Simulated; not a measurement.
## SrTiO3 (I4/mcm): G0W0 under other settings

A base run on SrTiO3 (I4/mcm), then changed inputs.

Main program and level: unnamed code; G0W0 on PBE, plane waves, norm-conserving pseudopotentials.

### Step 1. The starting structure

It takes space group I4/mcm (No. 140, tetragonal). The conventional cell has a = 5.511 Å, b = 5.511 Å, c = 7.796 Å, α = 90.00°, β = 90.00°, γ = 90.00°. Nearest to Sr lie 12 O at 2.73 to 2.78 Å. Ti has 6 O at 1.95 Å nearest. O has 2 Ti at 1.95 Å and 4 Sr at 2.76 Å nearest. Nearest to O lie 2 Ti at 1.95 Å and 4 Sr at 2.73 to 2.78 Å. Farther neighbours and most contacts between anions are not listed.

The cell and positions come from the Crystallography Open Database and are kept as given unless a step says otherwise.

### Step 2. The base run: 4×4×4 mesh, 268 empty bands, screening to 100 eV, norm-conserving files

G0W0 replaces the xc potential by the self-energy, built once from these orbitals. Only a window of levels is corrected, while the sums run over the empty bands that the input names. This step takes norm-conserving files.

File input.yaml:

```yaml
crystal:
  lattice:
    - [-2.7555, 2.7555, 3.898]
    - [2.7555, -2.7555, 3.898]
    - [2.7555, 2.7555, -3.898]
  atoms:
    - { symbol: Sr, position: [0.75, 0.25, 0.5] }
    - { symbol: Sr, position: [0.25, 0.75, 0.5] }
    - { symbol: Ti, position: [0.0, 0.0, 0.0] }
    - { symbol: Ti, position: [0.5, 0.5, 0.0] }
    - { symbol: O, position: [0.25, 0.25, 0.0] }
    - { symbol: O, position: [0.75, 0.75, 0.0] }
    - { symbol: O, position: [0.7451, 0.2451, 0.9902] }
    - { symbol: O, position: [0.2451, 0.2549, 0.5] }
    - { symbol: O, position: [0.2549, 0.7549, 0.0098] }
    - { symbol: O, position: [0.7549, 0.7451, 0.5] }
kpoints:
  mp_grid: { grid: [4, 4, 4] }
hamiltonian:
  xc: pbe
  pseudopotentials: { kind: nc }
scf:
  occupations: { method: fixed }
gw:
  n_empty_bands: 268
  ecut_chi: 100
  qp_bands: [v3, c3]
  qp_kpoints: band_edges
  screening: { model: contour_deformation }
```

On the command line:

```sh
$ dft run input.yaml --threads 2 --pin off --max-ram 73728MiB --backend cuda --events-out ev --progress --plain --runs-dir out --devices 1 --max-vram 13GiB
```

Numbers of over 12 decimals in the logs are rounded to 6 here.

What it wrote:

```text
GPUs: using 1 of 1 available (devices: 1).
Engine: dft, x86_64-unknown-linux-gnu
Pseudopotentials: kind: nc
Pseudopotential: Sr, nc, valence charge 10, recommended cutoff 925.187132 eV (normal), Sr.nc.paw (PseudoDojo's, or run here from an input of PseudoDojo's: the run reads no file of this project's for it)
Pseudopotential: Ti, nc, valence charge 12, recommended cutoff 1155 eV (normal), Ti.nc.paw
Pseudopotential: O, nc, valence charge 6, recommended cutoff 1240 eV (normal), O.nc.paw
Functional definition: PBE
  parameter kappa = 0.804
  parameter beta = 0.066725
  exchange = pbe_x(kappa = kappa, mu = beta*pi^2/3)
  correlation = pbe_c(beta = beta)
device memory: the entry about to start is reckoned to put 3.6 GiB on a device that reports 40.6 GiB free (of which the cap on the GPU budget leaves the run 13.0 GiB)
GPU FFT provider: cuFFT
GPU libraries: cuBLAS 13.8.2, cuFFT 12.4.0, cuSOLVER 12.3.4
Crystal: 10 atoms, lattice volume = 118.387 Å³
Basis set: ecut = 1240 eV, 11791 PW (Γ)
Bands: 50, of which v1, the nominal top of the filled ones, is band 40 counted from 1 (39 counted from 0)
Symmetry: 16 space group operations
Space group: I4/mcm (ITA 140), of the structure as read, at distance tolerance 4.9e-5 Å
k-points: 13 of 64
Non-local potential: Sr, projectors of the file, l = 0: 2, l = 1: 2, l = 2: 2
Non-local potential: Ti, projectors of the file, l = 0: 2, l = 1: 2, l = 2: 2
Non-local potential: O, projectors of the file, l = 0: 2, l = 1: 2, l = 2: 1
Initial density: superposition of atomic densities (chi_scale 0.1, normalization cell, long waves kept (reshape's long-wave potential 0.00 eV rms))
Initial wavefunctions: pseudopotential atomic-orbital guess
GPU buffer pool allocated for 262144 grid points (all kernels)
GPU transforms: local potential and band sums: pruned to the plane-wave sphere, on 64×64×64
Functional: x = pbe(κ = 0.804, μ = 0.219515), c = pbe(β = 0.066725)
SCF iter   1: F=—  HF=-7902.473872 eV  |F-HF|=—  |Δ(HF+E_count)|=         —  Δρ=5.02e-2  dr2=2.80e0  ethr=3.10e-3  ⟨swp⟩=5.6  Hψ=2431  notcnv=0  defer=76
preconditioner: auto → Resta (q_TF=auto, 2.556 Å⁻¹)  ε∞=5.2  [insulator: Δε(μ)=2.285 eV  Ē_g=12.880 eV  n_scr=26 (ndim 8)  ℏωp=26.4 eV  f_vac=0.000  ε∞_Penn≈5.2]
SCF iter   2: F=—  HF=-7901.887178 eV  |F-HF|=—  |Δ(HF+E_count)|=   5.87e-1  Δρ=2.99e-2  dr2=8.14e-1  ethr=3.10e-3  ⟨swp⟩=3.5  Hψ=914  notcnv=0  defer=78
SCF iter   3: F=—  HF=-7901.839194 eV  |F-HF|=—  |Δ(HF+E_count)|=   4.80e-2  Δρ=2.25e-2  dr2=5.48e-1  ethr=1.02e-3  ⟨swp⟩=3.1  Hψ=1198  notcnv=0  defer=92
SCF iter   4: F=—  HF=-7901.749777 eV  |F-HF|=—  |Δ(HF+E_count)|=   8.94e-2  Δρ=4.25e-3  dr2=1.14e-2  ethr=6.85e-4  ⟨swp⟩=3.4  Hψ=948  notcnv=0  defer=94
[...]
E_kinetic    = 3675.707793
  E_local      = -5567.665095  (includes V_loc(G=0)·N_el)
  E_nonlocal   = -168.081702
  E_hartree    = 1659.127916
  E_xc         = -1706.384972
  E_vxc        = -1658.141063  (∫ρ·V_xc dr)
  E_ewald      = -5794.463639
  E_smearing   = -0.000000  (= −TS)
  E_closure    = -0.000000  (closes the sum)
  Σ components = -7901.759700   (vs F -7901.759700, Δ=0.00e0)
--- Band table (eV; the first three rows and the last of 13) ---
  k-point 0: bands = [... 36 lower, 9.7692, 10.1067, 10.1126, 10.1126, 12.0141, 12.0141, 12.0149, 14.4901, ... 6 higher]
  k-point 1: bands = [... 36 lower, 9.4451, 9.5263, 9.5265, 10.0701, 12.0958, 13.0811, 13.0823, 14.2465, ... 6 higher]
  k-point 2: bands = [... 36 lower, 8.5560, 9.3917, 9.3920, 10.0274, 12.1819, 13.9551, 13.9558, 13.9631, ... 6 higher]
  k-point 12: bands = [... 36 lower, 8.5516, 9.3940, 9.3940, 10.0265, 12.1835, 13.9388, 13.9388, 13.9845, ... 6 higher]
--- G₀W₀: contour deformation, 6 samples at zero and on the imaginary axis and 2 off it, 64 q-points, 268 empty bands' worth ---
  eigenvalues of the whole cell's RPA ε∞ on this k-mesh (on a slab, of 1 + 4πα/V) = 6.1732, 6.1732, 6.1738; static W/v taken at q = 0 is 0.161985
  bands read: the sum over 308 bands ends inside a degenerate multiplet in 2 slots, whose members it reads at an even weight; the widest, k=0: bands 308 to 309 (counted from 1) at 1/2 each
  gw.qp_kpoints: band_edges: 11 of 13 stored k-points solved, in 1 pass; an edge of the gap read off the rows below is read off those points alone
    valence top: of the k-points left out ik 10 came nearest to being solved in a further pass, in band 40 (counted from 1, as in the quasiparticle table): it holds the edge there only if its correction is more favourable than any solved in that band by at least 0.523 eV; those differ by 0.069 eV
    conduction bottom: of the k-points left out ik 10 came nearest to being solved in a further pass, in band 41 (counted from 1, as in the quasiparticle table): it holds the edge there only if its correction is more favourable than any solved in that band by at least 1.025 eV; those differ by 0.075 eV
    ik  band        ε_KS         Σx   Σc(E_QP)       V_xc       Z   E_QP_lin       E_QP  E_QP is
     0    38     10.1067   -26.0883     4.8494   -21.0169  0.7234     9.8837     9.8847  root
     0    39     10.1126   -26.0996     4.8478   -21.0312  0.7234     9.8912     9.8921  root
     0    40     10.1126   -26.0996     4.8478   -21.0312  0.7234     9.8912     9.8921  root
     0    41     12.0141   -12.6159    -6.2808   -20.2409  0.7434    13.3961    13.3584  root
     0    42     12.0141   -12.6159    -6.2808   -20.2409  0.7434    13.3961    13.3584  root
     0    43     12.0149   -12.6112    -6.2860   -20.2422  0.7434    13.3977    13.3599  root
     1    38      9.5263   -26.1289     4.6210   -21.2819  0.7304     9.2994     9.3004  root
     1    39      9.5265   -26.1301     4.6208   -21.2831  0.7304     9.2993     9.3002  root
[...]
12    40     10.0265   -25.9169     4.8437   -20.8406  0.7228     9.7928     9.7939  root
    12    41     12.1835   -12.9411    -6.5195   -20.8537  0.7368    13.6200    13.5766  root
    12    42     13.9388   -14.8207    -6.9215   -23.1763  0.6960    15.4433    15.3729  root
    12    43     13.9388   -14.8207    -6.9215   -23.1763  0.6960    15.4433    15.3729  root
[key lines of the parts left out:]
SCF converged after 11 iterations
Free energy (F): -7901.759700 eV
Fermi energy:    10.112608 eV
```

The job ended after 61 s (1 × NVIDIA H100 80GB HBM3 (shared by 6 runs) with 2 threads of AMD EPYC 7R13 (Zen 3), shared host; peak memory 2.3 GiB; 82 s of CPU time).

Reading the cycles: dr2 is the Hartree energy of the density residual (eV), the measure of convergence; HF is the Harris–Foulkes estimate of the energy, which meets the free energy F at convergence.

This step gave:

| Quantity | Value |
| --- | --- |
| bands summed | 308 |
| RPA ε∞ on this mesh (eigenvalues) | 6.173, 6.173, 6.174 |
| plane waves in the screening matrix | 283 |
| q-points in the mesh | 64 |
| G0W0 gap on the mesh | 3.466 eV |
| k of the valence top | 0, 0, 0 |
| k of the conduction bottom | 0, 0, 0 |
| starting gap on the mesh | 1.902 eV |
| Z at the valence top | 0.7234 |
| Z at the conduction bottom | 0.7434 |
| least direct G0W0 gap on the computed points | 3.466 eV |

The gap on the mesh goes from 1.90 eV to 3.47 eV, a correction of +1.56 eV. Between the two edge states, bare exchange in place of the xc potential would open the gap by 12.69 eV, and correlation takes back 11.13 eV.

### Step 3. Variant: static remainder

Edit input.yaml of step 2 so:

```diff
@@ -24,3 +24,3 @@
 gw:
-  n_empty_bands: 268
+  n_empty_bands: 124
   ecut_chi: 100
@@ -29 +29,2 @@
   screening: { model: contour_deformation }
+  static_remainder: true
```

What it wrote:

```text
Warning: gw takes pair_densities: pseudo, which can misplace gaps by tens of per cent, since gw.static_remainder lacks the terms of the atoms
GPUs: using 1 of 1 available (devices: 1).
[...]
GPU FFT provider: cuFFT
GPU libraries: cuBLAS 13.8.2, cuFFT 12.4.0, cuSOLVER 12.3.4
Crystal: 10 atoms, lattice volume = 118.387 Å³
Basis set: ecut = 1240 eV, 11791 PW (Γ)
Bands: 50, of which v1, the nominal top of the filled ones, is band 40 counted from 1 (39 counted from 0)
[... 1 set-up line as in the run before ...]
[...]
k-points: 13 of 64
[...]
GPU buffer pool allocated for 262144 grid points (all kernels)
[...]
SCF iter   1: F=—  HF=-7902.473872 eV  |F-HF|=—  |Δ(HF+E_count)|=         —  Δρ=5.02e-2  dr2=2.80e0  ethr=3.10e-3  ⟨swp⟩=5.6  Hψ=2431  notcnv=0  defer=76
[...]
SCF iter  11: F=-7901.759700 eV  HF=-7901.759700 eV  |F-HF|=1.50e-9  |Δ(HF+E_count)|=   1.06e-8  Δρ=1.93e-6  dr2=2.62e-9  ethr=1.25e-10  ⟨swp⟩=18.5  Hψ=3532  notcnv=0
SCF 1 converged in 11 iterations: F = -7901.759700 eV  dr2 = 2.62e-9
[...]
NSCF: frozen V_eff on 13 k-points
[...]
G₀W₀ screening: q 1/13
[... further progress lines ...]
[...]
SCF converged after 11 iterations
Free energy (F): -7901.759700 eV
[...]
Internal energy: -7901.759700 eV  (E = F + TS)
E sigma→0 (E₀):  -7901.759700 eV
Fermi energy:    10.112608 eV
[...]
--- Band table (eV; the first three rows and the last of 13) ---
  k-point 0: bands = [... 36 lower, 9.7692, 10.1067, 10.1126, 10.1126, 12.0141, 12.0141, 12.0149, 14.4901, ... 6 higher]
  k-point 1: bands = [... 36 lower, 9.4451, 9.5263, 9.5265, 10.0701, 12.0958, 13.0811, 13.0823, 14.2465, ... 6 higher]
  k-point 2: bands = [... 36 lower, 8.5560, 9.3917, 9.3920, 10.0274, 12.1819, 13.9551, 13.9558, 13.9631, ... 6 higher]
  k-point 12: bands = [... 36 lower, 8.5516, 9.3940, 9.3940, 10.0265, 12.1835, 13.9388, 13.9388, 13.9845, ... 6 higher]
[...]
static-remainder magnitude (band-truncation diagnostic): 1.6415 eV
[...]
0    38     10.1067   -25.3293     4.5824   -20.3386  0.7239     9.6950     9.6984  root
     0    39     10.1126   -25.3404     4.5802   -20.3526  0.7239     9.7017     9.7050  root
     0    40     10.1126   -25.3404     4.5802   -20.3526  0.7239     9.7017     9.7050  root
     0    41     12.0141   -11.6246    -6.4927   -19.1480  0.7438    13.0653    13.0448  root
     0    42     12.0141   -11.6246    -6.4927   -19.1480  0.7438    13.0653    13.0448  root
     0    43     12.0149   -11.6196    -6.4977   -19.1488  0.7438    13.0669    13.0463  root
     1    38      9.5263   -25.2561     4.3420   -20.4766  0.7308     9.0851     9.0889  root
     1    39      9.5265   -25.2569     4.3421   -20.4774  0.7308     9.0852     9.0890  root
[...]
12    40     10.0265   -25.1573     4.5835   -20.1588  0.7233     9.6078     9.6114  root
    12    41     12.1835   -11.9131    -6.7421   -19.7196  0.7371    13.2712    13.2479  root
    12    42     13.9388   -13.5803    -7.1873   -21.8518  0.6961    15.0602    15.0230  root
    12    43     13.9388   -13.5803    -7.1873   -21.8518  0.6961    15.0602    15.0230  root
```

Elapsed: 34 s, on 1 × NVIDIA H100 80GB HBM3 (shared by 6 runs) with 2 threads; peak memory 1.7 GiB; 45 s of CPU time.

Against the base:

```csv
setting,base,variant
empty bands,268,124
static remainder,-,true
```

```csv
quantity,variant,base
starting gap on the mesh,1.902,1.902
G0W0 gap on the mesh,3.340,3.466
least direct G0W0 gap on the computed points,3.340,3.466
Z at the valence top,0.724,0.723
Z at the conduction bottom,0.744,0.743
```

### Step 4. Results

```yaml
base: 3.47 eV, 61 s
static_remainder: 3.34 eV, 34 s
```

Static remainder: the gap moves by −0.13 eV; such settings are too crude to quote. The variant differs from the base in empty bands and static remainder together, so the change can't be laid to one of them. This option needs pseudo pair densities, which the log warns can misplace gaps. All runs here use a coarse mesh and modest cutoffs; they test settings and are not final values. The many-body steps are scalar-relativistic: spin-orbit coupling is not in them.

[Paths, hosts, dates, memory and timing lines, banners, echoed tables and standing remarks are left out of the program output.]

[Logs are printed without paths, hosts, clocks, repeated set-up lines and the standing remarks that a program may print on its own settings, such as how far it seeks lower states.]

[Runs of the session that timed out or met a known fault of the program may be left out.]

[Cells called generated may have been cut or substituted from an entry of the Crystallography Open Database or the Materials Project.]

[Hosts, paths, dates, database ids (printed as entryN), source tags and the programs' standing remarks are cut or masked in the printed files.]
